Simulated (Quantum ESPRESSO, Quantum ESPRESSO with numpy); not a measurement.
```xyz
10
Lattice="5.740 0.000 0.000 0.000 5.740 0.000 0.000 0.000 4.169" Properties=species:S:1:pos:R:3 pbc="T T T" subject="Band extrema and thermoelectric coefficients of SrZrO3" method="DFT PBEsol, scalar-relativistic, plane waves, GBRV ultrasoft pseudopotentials" program="Quantum ESPRESSO 7.5 and Quantum ESPRESSO with numpy post-processing" settings_of_one_run="cutoff 45 Ry, 4×4×6 k-mesh, fixed occupations, SCF threshold 1.00e-11 Ry" cost="6 runs, 14 min in all on 4 MPI ranks of Arm Neoverse V1, shared host (the runs of this entry)" notes="Semilocal functionals usually give gaps that are too small, and light masses that are too light along with them. Spin–orbit coupling is left out, which can shift and split bands of the heavier elements." gap="3.259 eV, indirect" valence_band_maximum="Z" conduction_band_minimum="Γ" hole_masses_along_100_from_the_top_branch_down_m="3.18, 1.22" hole_masses_along_001_from_the_top_branch_down_m="0.771, 0.771" seebeck_coefficient_at_300_k_n_type_1e19_cm_minus3_x_y_z="-311, -311, -312 µV/K" seebeck_coefficient_at_300_k_p_type_1e19_cm_minus3_x_y_z="446, 446, 423 µV/K"
Sr    0.000    2.870    0.000
Sr    2.870    0.000    0.000
Zr    2.870    2.870    2.084
Zr    0.000    0.000    2.084
O     2.870    2.870    0.000
O     0.000    0.000    0.000
O     4.642    3.969    2.084
O     1.099    1.772    2.084
O     1.772    4.642    2.084
O     3.969    1.099    2.084
```

[Launcher and loader lines and one remark on files are left out of these logs.]

[Logs are printed without paths, hosts, clocks, repeated set-up lines and the standing remarks that a program may print on its own settings, such as how far it seeks lower states.]

[Hosts, paths, dates, database ids (printed as entryN), source tags and the programs' standing remarks are cut or masked in the printed files.]
